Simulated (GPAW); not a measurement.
Planning a run of GPAW 26.7.0 on LiH (Fm-3m). The input:

```python
import json
import numpy as np
from gpaw.mpi import world
from gpaw.response.g0w0 import G0W0

gw = G0W0('full.gpw',
    filename='gw',
    kpts=[0, 24],
    bands=(0, 3),
    ecut=175,
    nbands=88,
    integrate_gamma='WS',
    ppa=True)
gw.calculate()
res = {mode: {k: v for k, v in r.items() if k != 'sigma_eskwn'}
       for mode, r in gw.all_results.items()}

if world.rank == 0:
    with open('result.json', 'w') as f:
        json.dump(res, f, default=lambda x: x.tolist())
```

The database entry behind the starting cell differs from later determinations by our own check (the deuteride, about 0.2 % short), so it need not match the best structure at ambient conditions.

```sh
mpirun -n 4 gpaw python run.py
```

The stored states that it reads are on a 8×8×8 mesh. It takes space group Fm-3m (No. 225, cubic). Conventional cell: a = 4.074 Å, b = 4.074 Å, c = 4.074 Å, α = 90.00°, β = 90.00°, γ = 90.00°. Nearest to Li lie 6 H at 2.04 Å. Nearest to H lie 6 Li at 2.04 Å. Farther neighbours are not listed.

Question: How long will it take on 4 MPI ranks of Arm Neoverse V2, shared host, and how much memory?

It took 89 s; on shared hardware allow 45 s to 3 min. Peak host memory was 0.79 GiB.

The screening grows as filled bands × empty bands × pairs of k points, times the square of the screening basis for the matrix.

[Paths, hosts, dates, memory and timing lines, banners, echoed tables and standing remarks are left out of the program output.]

[Logs are printed without paths, hosts, clocks, repeated set-up lines and the standing remarks that a program may print on its own settings, such as how far it seeks lower states.]

[Runs of the session that timed out or met a known fault of the program may be left out.]

[Hosts, paths, dates, database ids (printed as entryN), source tags and the programs' standing remarks are cut or masked in the printed files.]
